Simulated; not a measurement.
## The substitutional impurity P_Zn in ZnS (F-43m) at charge +1

Aim: the structure, spin and electronic states of P_Zn in ZnS (F-43m) with charge +1. The model is a cell of 54 host atoms with 1 Zn taken out and 1 P put in.

Main program and level: unnamed code; plane-wave PAW DFT, r2SCAN; relaxation and single points of a defect supercell at fixed charge in a uniform background.

### 1. The starting structure

The cell holds 54 atoms: 26 Zn, 27 S and 1 P. Cell: a = 11.435 Å, b = 11.435 Å, c = 11.435 Å, α = 60.0°, β = 60.0°, γ = 60.0°. It derives from ZnS (space group F-43m). Nearest the centre at fractional (0.667, 0.333, 0.667): P47 at 0.00 Å, S22 at 2.33 Å, S40 at 2.33 Å, S24 at 2.33 Å, S28 at 2.33 Å, Zn11 at 3.81 Å, Zn51 at 3.81 Å, Zn43 at 3.81 Å. The cell carries charge +1.

Coordinates:

```xyz
54
Lattice="0.0000 8.0855 8.0855 8.0855 0.0000 8.0855 8.0855 8.0855 0.0000" Properties=species:S:1:pos:R:3 pbc="T T T"
Zn    0.0000    0.0000    0.0000
S     4.0427    4.0427    4.0427
Zn    2.6952    2.6952    0.0000
S     6.7379    6.7379    4.0427
Zn    5.3903    5.3903    0.0000
S     9.4331    9.4331    4.0427
Zn    2.6952    0.0000    2.6952
S     6.7379    4.0427    6.7379
Zn    5.3903    2.6952    2.6952
S     9.4331    6.7379    6.7379
Zn    8.0855    5.3903    2.6952
S    12.1282    9.4331    6.7379
Zn    5.3903    0.0000    5.3903
S     9.4331    4.0427    9.4331
Zn    8.0855    2.6952    5.3903
S    12.1282    6.7379    9.4331
Zn   10.7806    5.3903    5.3903
S    14.8234    9.4331    9.4331
Zn    0.0000    2.6952    2.6952
S     4.0427    6.7379    6.7379
Zn    2.6952    5.3903    2.6952
S     6.7379    9.4331    6.7379
Zn    5.3903    8.0855    2.6952
S     9.4331   12.1282    6.7379
Zn    2.6952    2.6952    5.3903
S     6.7379    6.7379    9.4331
Zn    5.3903    5.3903    5.3903
S     9.4331    9.4331    9.4331
Zn    8.0855    8.0855    5.3903
S    12.1282   12.1282    9.4331
Zn    5.3903    2.6952    8.0855
S     9.4331    6.7379   12.1282
Zn    8.0855    5.3903    8.0855
S    12.1282    9.4331   12.1282
Zn   10.7806    8.0855    8.0855
S    14.8234   12.1282   12.1282
Zn    0.0000    5.3903    5.3903
S     4.0427    9.4331    9.4331
Zn    2.6952    8.0855    5.3903
S     6.7379   12.1282    9.4331
Zn    5.3903   10.7806    5.3903
S     9.4331   14.8234    9.4331
Zn    2.6952    5.3903    8.0855
S     6.7379    9.4331   12.1282
Zn    5.3903    8.0855    8.0855
S     9.4331   12.1282   12.1282
P     8.0855   10.7806    8.0855
S    12.1282   14.8234   12.1282
Zn    5.3903    5.3903   10.7806
S     9.4331    9.4331   14.8234
Zn    8.0855    8.0855   10.7806
S    12.1282   12.1282   14.8234
Zn   10.7806   10.7806   10.7806
S    14.8234   14.8234   14.8234
```

Screening for the image-charge correction: ε∞ = 6.09, ε0 = 9.21, computed on the host (DFPT, PBEsol, on the r2SCAN cell), and a cell off the functional's own equilibrium shifts the ionic part.

The cell's shortest repeat is 11.4 Å.

### 2. Geometry, r2SCAN

Each atom starts 0.05 Å or so off its site in a random direction: a symmetric start keeps its symmetry, and would miss off-centre moves and Jahn–Teller distortions. Forces are taken at one point at (¼, ¼, ¼). The cell holds 1 electron fewer than the neutral one, with a uniform background that keeps it neutral on the whole.

The input, qp1.relax/input.yaml:

```yaml
crystal:
  lattice:
    - [0.0, 2.69516123, 2.69516123]
    - [2.69516123, 0.0, 2.69516123]
    - [2.69516123, 2.69516123, 0.0]
  atoms:
    - { symbol: Zn, position: [0.0, 0.0, 0.0] }
    - { symbol: S, position: [0.75, 0.75, 0.75] }
  supercell: [3, 3, 3]
  defects: [{ substitution: { at: 46, symbol: P } }]
total_charge: 1
basis:
  ecutwfc: 500
  xc_grid: 2
hamiltonian:
  xc: r2scan
  pseudopotentials: { kind: paw, paw: { folder: soft_1 } }
kpoints:
  mp_grid: { grid: [1, 1, 1], shift: [0.25, 0.25, 0.25] }
scf:
  occupations: { method: fixed }
  max_iter: 80
output:
  forces: true
  charged_corrections: { epsilon: 6.09, static_epsilon: 9.21 }
relax:
  f_tol: 0.02
  max_steps: 80
  random_displacement: { amplitude: 0.05, seed: 3844 }
checkpoint:
  write: "../qp1.relax.run"
  compress: false
  write_wavefunctions: true
  write_every: 100000
```

Launch:

```sh
> dft run input.yaml --threads 4 --pin off --max-ram 15073MiB --backend cpu --events-out ev --progress --plain --runs-dir out
```

Numbers of over 12 decimals in the logs are rounded to 6 here.

What it wrote:

```text
[... repeated set-up lines and file paths are left out, and long positions are rounded to six places ...]
Engine: dft, aarch64-unknown-linux-gnu
Pseudopotentials: kind: paw
Pseudopotential: Zn, paw, valence charge 12, recommended cutoff 500 eV (meta_gga), soft_1/Zn.paw
Pseudopotential: S, paw, valence charge 6, recommended cutoff 500 eV (meta_gga), soft_1/S.paw
Pseudopotential: P, paw, valence charge 5, recommended cutoff 500 eV (meta_gga), soft_1/P.paw
Functional definition: r2SCAN
  parameter k0 = 0.174
  parameter k1 = 0.065
  parameter a1 = 4.9479
  exchange = r2scan_x(k0 = k0, k1 = k1, a1 = a1)
  correlation = r2scan_c
Crystal: 54 atoms, lattice volume = 1057.178 Å³
Basis set: ecut = 500 eV, 26813 PW (Γ), exchange–correlation on 180×180×180 points (8 copies of the dense FFT grid, shifted against one another)
Bands: 293, of which v1, the nominal top of the filled ones, is band 239 counted from 1 (238 counted from 0)
Symmetry: 1 space group operations
k-points: 1
Non-local potential: Zn, projectors of the file, l = 0: 2, l = 1: 2, l = 2: 3, l = 3: 1
Non-local potential: S, projectors of the file, l = 0: 2, l = 1: 2, l = 2: 1
Non-local potential: P, projectors of the file, l = 0: 2, l = 1: 2, l = 2: 1
PAW form: soft (Blöchl's): semilocal exchange-correlation on the pseudo side does not see the compensation charge
PAW frozen core: Zn, regenerated for the run's functional (the file was generated under x = pbe(κ = 0.804, μ = 0.219515), c = pbe(β = 0.066725))
PAW frozen core: S, regenerated for the run's functional (the file was generated under x = pbe(κ = 0.804, μ = 0.219515), c = pbe(β = 0.066725))
PAW frozen core: P, regenerated for the run's functional (the file was generated under x = pbe(κ = 0.804, μ = 0.219515), c = pbe(β = 0.066725))
PAW one-centre angular grid: Zn, 590 points (default); XC on 160 Gauss nodes
PAW one-centre angular grid: S, 302 points (default); XC on 160 Gauss nodes
PAW one-centre angular grid: P, 302 points (default); XC on 160 Gauss nodes
Initial density: superposition of atomic densities (chi_scale 0.1, normalization cell, long waves kept (reshape's long-wave potential 0.18 eV rms))
Initial wavefunctions: pseudopotential atomic-orbital guess
Functional: x = r2scan, c = r2scan; τ floored in thin density (d = 2e-4 eV/Å³)
SCF iter   1: F=—  HF=-111741.816342 eV  |F-HF|=—  |Δ(HF+E_count)|=         —  Δρ=6.29e-2  dr2=3.00e1  dr2_τ=4.22e-1  ethr=3.10e-3  ⟨swp⟩=6.0  Hψ=1073  notcnv=0  defer=50
preconditioner: auto → Resta (q_TF=auto, 2.390 Å⁻¹)  ε∞=5.3  [insulator: Δε(μ)=1.431 eV  Ē_g=12.023 eV  n_scr=258 (ndim 8)  ℏωp=25.0 eV  f_vac=0.000  ε∞_Penn≈5.3]
SCF iter   2: F=—  HF=-111736.713360 eV  |F-HF|=—  |Δ(HF+E_count)|=    5.10e0  Δρ=1.89e-2  dr2=4.49e0  dr2_τ=6.42e-2  ethr=3.10e-3  ⟨swp⟩=3.0  Hψ=538  notcnv=0  defer=50
SCF iter   3: F=—  HF=-111736.437472 eV  |F-HF|=—  |Δ(HF+E_count)|=   2.76e-1  Δρ=1.39e-2  dr2=1.64e0  dr2_τ=1.80e-2  ethr=9.40e-4  ⟨swp⟩=3.0  Hψ=535  notcnv=0  defer=52
SCF iter   4: F=—  HF=-111736.309271 eV  |F-HF|=—  |Δ(HF+E_count)|=   1.28e-1  Δρ=4.78e-3  dr2=1.88e-1  dr2_τ=2.08e-3  ethr=3.43e-4  ⟨swp⟩=3.0  Hψ=458  notcnv=0  defer=52
SCF iter   5: F=—  HF=-111736.346101 eV  |F-HF|=—  |Δ(HF+E_count)|=   3.68e-2  Δρ=9.11e-4  dr2=9.36e-3  dr2_τ=4.15e-4  ethr=3.93e-5  ⟨swp⟩=3.0  Hψ=561  notcnv=0  defer=52
SCF iter   6: F=—  HF=-111736.348645 eV  |F-HF|=—  |Δ(HF+E_count)|=   2.54e-3  Δρ=6.15e-4  dr2=2.48e-3  dr2_τ=3.24e-5  ethr=1.96e-6  ⟨swp⟩=2.0  Hψ=484  notcnv=0  defer=52
SCF iter   7: F=—  HF=-111736.348672 eV  |F-HF|=—  |Δ(HF+E_count)|=   2.69e-5  Δρ=3.40e-4  dr2=8.45e-4  dr2_τ=1.06e-5  ethr=5.18e-7  ⟨swp⟩=2.0  Hψ=456  notcnv=0  defer=52
SCF iter   8: F=—  HF=-111736.348718 eV  |F-HF|=—  |Δ(HF+E_count)|=   4.63e-5  Δρ=7.03e-5  dr2=5.22e-5  dr2_τ=2.81e-6  ethr=1.77e-7  ⟨swp⟩=2.0  Hψ=454  notcnv=0  defer=52
SCF iter   9: F=-111736.348737 eV  HF=-111736.348737 eV  |F-HF|=2.27e-7  |Δ(HF+E_count)|=   1.81e-5  Δρ=3.23e-5  dr2=7.67e-6  dr2_τ=3.21e-7  ethr=2.09e-9  ⟨swp⟩=5.0  Hψ=1226  notcnv=0
SCF 1 converged in 9 iterations: F = -111736.348737 eV  dr2 = 7.67e-6
  greatest PAW one-centre occupation: 0.984 electrons in one spin orbital (limit 2), on the Zn atom at site 34 (counted from 0), in its partial waves of l = 2
relax step   1: F+E_penalty+E_count = -111736.34873675 eV  Δ(F+E_penalty+E_count) = +0.000e0 eV  max|allowed force component| = 7.931e-1 eV/Å  Δτ_max = 0.0000 Å  (9 SCF iters, dr2 threshold 1.00e-5 eV, accepted)
[... the SCF cycles and remarks between the steps are left out from here to the last step ...]
relax step   2: F+E_penalty+E_count = -111736.90942221 eV  Δ(F+E_penalty+E_count) = -5.607e-1 eV  max|allowed force component| = 3.816e-1 eV/Å  Δτ_max = 0.0661 Å  (6 SCF iters, dr2 threshold 3.93e-5 eV, accepted)
relax step   3: F+E_penalty+E_count = -111737.13713845 eV  Δ(F+E_penalty+E_count) = -2.277e-1 eV  max|allowed force component| = 2.544e-1 eV/Å  Δτ_max = 0.2000 Å  (7 SCF iters, dr2 threshold 9.10e-6 eV, accepted)
relax step   4: F+E_penalty+E_count = -111737.17747573 eV  Δ(F+E_penalty+E_count) = -4.034e-2 eV  max|allowed force component| = 1.342e-1 eV/Å  Δτ_max = 0.1095 Å  (6 SCF iters, dr2 threshold 1.50e-5 eV, accepted)
relax step   5: F+E_penalty+E_count = -111737.19900977 eV  Δ(F+E_penalty+E_count) = -2.153e-2 eV  max|allowed force component| = 6.705e-2 eV/Å  Δτ_max = 0.0506 Å  (6 SCF iters, dr2 threshold 5.00e-6 eV, accepted)
relax step   6: F+E_penalty+E_count = -111737.20184871 eV  Δ(F+E_penalty+E_count) = -2.839e-3 eV  max|allowed force component| = 3.151e-2 eV/Å  Δτ_max = 0.0163 Å  (6 SCF iters, dr2 threshold 1.12e-6 eV, accepted)
SCF iter   1: F=—  HF=-111737.199605 eV  |F-HF|=—  |Δ(HF+E_count)|=         —  Δρ=4.03e-4  dr2=1.03e-3  dr2_τ=2.90e-3  ethr=2.70e-6  ⟨swp⟩=6.0  Hψ=781  notcnv=0  defer=52
SCF iter   2: F=—  HF=-111737.201652 eV  |F-HF|=—  |Δ(HF+E_count)|=   2.05e-3  Δρ=2.26e-4  dr2=2.80e-4  dr2_τ=8.02e-6  ethr=2.16e-7  ⟨swp⟩=2.0  Hψ=560  notcnv=0  defer=52
SCF iter   3: F=—  HF=-111737.201710 eV  |F-HF|=—  |Δ(HF+E_count)|=   5.81e-5  Δρ=5.10e-5  dr2=1.87e-5  dr2_τ=1.28e-6  ethr=5.86e-8  ⟨swp⟩=2.0  Hψ=482  notcnv=0  defer=52
SCF iter   4: F=—  HF=-111737.202335 eV  |F-HF|=—  |Δ(HF+E_count)|=   6.25e-4  Δρ=2.73e-5  dr2=4.57e-6  dr2_τ=7.22e-8  ethr=3.92e-9  ⟨swp⟩=2.0  Hψ=482  notcnv=0  defer=50
SCF iter   5: F=—  HF=-111737.202334 eV  |F-HF|=—  |Δ(HF+E_count)|=   1.60e-6  Δρ=8.71e-6  dr2=7.38e-7  dr2_τ=1.63e-8  ethr=9.56e-10  ⟨swp⟩=2.0  Hψ=454  notcnv=0  defer=50
SCF iter   6: F=-111737.202334 eV  HF=-111737.202334 eV  |F-HF|=2.03e-8  |Δ(HF+E_count)|=   4.11e-7  Δρ=2.19e-6  dr2=6.28e-8  dr2_τ=2.51e-9  ethr=2.09e-11  ⟨swp⟩=4.0  Hψ=1258  notcnv=0
SCF 7 converged in 6 iterations: F = -111737.202334 eV  dr2 = 6.28e-8
relax step   7: F+E_penalty+E_count = -111737.20233409 eV  Δ(F+E_penalty+E_count) = -4.854e-4 eV  max|allowed force component| = 1.826e-2 eV/Å  Δτ_max = 0.0148 Å  (6 SCF iters, accepted)
NSCF: frozen V_eff on 1 k-points
the band table was solved once a step of the walk had ended and its energy, with any forces and stress, was formed, with the checks that follow a solve (1327 applications of the Hamiltonian). They found nothing against the state; [...]
iter 1 solved again at ethr=1.31e-11 eV; its pass at ethr=3.10e-3 eV (dr2=6.28e-8 eV) is discarded
SCF iter   1: F=—  HF=-111737.202334 eV  |F-HF|=—  |Δ(HF+E_count)|=         —  Δρ=2.19e-6  dr2=6.27e-8  dr2_τ=2.51e-9  ethr=1.31e-11  ⟨swp⟩=1.0  Hψ=813  notcnv=0
SCF iter   2: F=-111737.202334 eV  HF=-111737.202334 eV  |F-HF|=1.15e-8  |Δ(HF+E_count)|=   1.76e-8  Δρ=1.40e-6  dr2=2.91e-8  dr2_τ=3.50e-10  ethr=1.31e-11  ⟨swp⟩=4.0  Hψ=776  notcnv=0
SCF 8 converged in 2 iterations: F = -111737.202334 eV  dr2 = 2.91e-8
NSCF: frozen V_eff on 1 k-points
the band table was solved once a step of the walk had ended and its energy, with any forces and stress, was formed, with the checks that follow a solve (904 applications of the Hamiltonian). They found nothing against the state; [...]
SCF converged after 2 iterations
Free energy (F): -111737.202334 eV
Harris-Foulkes:  -111737.202334 eV  (|F-HF|=1.15e-8)
Internal energy: -111737.202334 eV  (E = F + TS)
E sigma→0 (E₀):  -111737.202334 eV
Fermi energy:    5.953066 eV
--- Per-component energies (eV) ---
  E_band       = -36.459049
  E_kinetic    = 6714.471405
  E_local      = -59732.029398  (includes V_loc(G=0)·N_el)
  E_nonlocal   = 22444.430774
  E_hartree    = 22884.711221
  E_xc         = -4144.687574
  E_vxc        = -3793.147234  (∫ρ·V_xc dr)
  E_paw        = -67049.605946  (= ΣΔE_a)
  E_vpaw       = -11623.586392  (= ΣTr[D̂ρ^β])
  E_aug_tail   = 0.001838  (compensation charges beyond the density's cutoff)
  E_vtau       = 183.979315  (kinetic-family band-sum trace: ∫τ·v_τ [+ j·A + Jᵃ·Aᵃ] dr)
  E_ewald      = -32846.692071
  E_core_change = -7.802582  (= ΣΔE_core)
  E_smearing   = -0.000000  (= −TS)
  E_closure    = -0.000000  (closes the sum)
  E_deformation_potential = 11.923416  (in the stress; not in F)
  Σ components = -111737.202334   (vs F -111737.202334, Δ=0.00e0)
--- Forces (eV/Å), atoms counted from 1 ---
  atom   1  Zn    -0.00107539     0.00016303    -0.00069866
  atom   2  S      0.00123075    -0.00136284    -0.00121832
  [... 8 atoms left out ...]
  atom  11  Zn     0.00344492    -0.00158362    -0.00283697
  [... 10 atoms left out ...]
  atom  22  S      0.01828713     0.01367365     0.01489514
  [... 1 atom left out ...]
  atom  24  S      0.00382005     0.00253169    -0.01155613
  atom  25  Zn     0.00137149     0.00071930    -0.00056738
  [... 2 atoms left out ...]
  atom  28  S      0.00051754    -0.00941888     0.00075705
  [... 6 atoms left out ...]
  atom  35  Zn     0.00039714    -0.00357934     0.00125670
  [... 4 atoms left out ...]
  atom  40  S     -0.00549701     0.00052688     0.00150781
  [... 2 atoms left out ...]
  atom  43  Zn    -0.00428744    -0.00279382     0.00490889
  [... 3 atoms left out ...]
  atom  47  P     -0.01240540    -0.00665399    -0.00573456
  [... 5 atoms left out ...]
  atom  53  Zn    -0.00373406     0.00489471    -0.00339124
  [... 1 atom left out ...]
  max |Σ_I F_I| component: 3.32e-4 eV/Å
--- Charged-cell corrections in eV (Makov–Payne, q = +1.000 e, ε = 9.210) ---
  F (periodic)     = -111737.202334  (uncorrected; the corrections below are reported, never added to it)
  E_corr1          = +0.221642  (monopole, q²α_M/2εL)
  F Makov-Payne    = -111736.980692  (F + E_corr1; no measured alignment; for a localised charge, not one spread in a band: unchecked)
  no potential alignment in this run, which stands beside a crystal: run the host's input off dft write-host-input, and read the two finished runs by dft place-levels (neither reads a slab, a wire or a sheet, whose cell leaves a vacuum)
--- Band table (eV) ---
  k-point 0: bands = ["-8.8576", "-7.9370", "-7.6641", "-7.5527", [... 285 left out ...] "12.7704", "12.7714", "12.7955", "12.9323"]
--- Relaxed structure (7 steps of the walk, 7 accepted, 0 SCFs on fresh bases) ---
  F+E_penalty+E_count = -111737.20233409 eV   max|allowed force component| = 1.826e-2 eV/Å
  atoms:
    - { symbol: Zn, position: [-0.000700, -0.002056, -0.000514] }
    - { symbol: S, position: [0.252860, 0.249453, 0.251756] }
    [... 8 atoms left out ...]
    - { symbol: Zn, position: [0.004379, 0.331247, 0.664529] }
    [... 10 atoms left out ...]
    - { symbol: S, position: [0.594719, 0.261859, 0.595143] }
    [... 1 atom left out ...]
    - { symbol: S, position: [0.574589, 0.242205, 0.929585] }
    - { symbol: Zn, position: [0.323835, 0.334549, 0.004507] }
    [... 2 atoms left out ...]
    - { symbol: S, position: [0.573049, 0.598943, 0.574952] }
    [... 6 atoms left out ...]
    - { symbol: Zn, position: [0.323320, 0.671967, 0.667663] }
    [... 4 atoms left out ...]
    - { symbol: S, position: [0.933145, 0.239858, 0.574185] }
    [... 2 atoms left out ...]
    - { symbol: Zn, position: [0.664896, 0.332114, 0.003642] }
    [... 3 atoms left out ...]
    - { symbol: P, position: [0.673666, 0.340749, 0.673639] }
    [... 5 atoms left out ...]
    - { symbol: Zn, position: [0.664416, 0.671170, 0.664791] }
    [... 1 atom left out ...]
```

Wall time 3.7 min (4 threads of Arm Neoverse V1, shared host); peak memory 2.8 GiB.

Step by step:

| step | energy less that of the first step (eV) | largest force component (eV/Å) |
| --- | --- | --- |
| 1 | 0.0000 | 0.7931 |
| 2 | -0.5607 | 0.3816 |
| 3 | -0.7884 | 0.2544 |
| 4 | -0.8287 | 0.1342 |
| 5 | -0.8503 | 0.0670 |
| 6 | -0.8531 | 0.0315 |
| 7 | -0.8536 | 0.0183 |

The atoms that moved most (Å, from the sites as typed, ahead of the random displacement, the mean shift of all atoms taken out):

| atom | dx | dy | dz | length |
| --- | --- | --- | --- | --- |
| S22 | 0.189 | 0.188 | 0.187 | 0.326 |
| P47 | 0.114 | 0.114 | 0.115 | 0.198 |
| S40 | -0.158 | 0.060 | 0.050 | 0.176 |
| S28 | 0.056 | -0.150 | 0.042 | 0.166 |
| S24 | 0.039 | 0.035 | -0.135 | 0.145 |
| Zn45 | 0.004 | 0.004 | 0.101 | 0.101 |
| Zn41 | 0.005 | 0.099 | 0.005 | 0.099 |
| Zn29 | 0.099 | 0.004 | 0.005 | 0.099 |

The largest force component ends at 0.0183 eV/Å, within the tolerance of 0.02 eV/Å. The energy fell by 0.85 eV, counted from the randomly displaced start.

Neighbours of P47 at the end:

| atom | distance (Å) |
| --- | --- |
| S22 | 2.206 |
| S24 | 2.404 |
| S28 | 2.426 |
| S40 | 2.438 |
| Zn43 | 3.677 |
| Zn53 | 3.678 |
| Zn11 | 3.678 |
| Zn51 | 3.895 |
| Zn37 | 3.896 |
| Zn25 | 3.899 |
| Zn9 | 3.899 |
| Zn35 | 3.904 |
| Zn5 | 3.906 |

(Part 1 of 2 ends here.)

[Logs are printed without paths, hosts, clocks, repeated set-up lines and the standing remarks that a program may print on its own settings, such as how far it seeks lower states.]

[Hosts, paths, dates, database ids (printed as entryN), source tags and the programs' standing remarks are cut or masked in the printed files.]

[A defect's name tells the site on which it was built; relaxed atoms can leave that site.]

[For some hosts the program warned that the k-mesh of the response run may be too coarse for force constants and the static dielectric constant; such warnings are not shown here.]
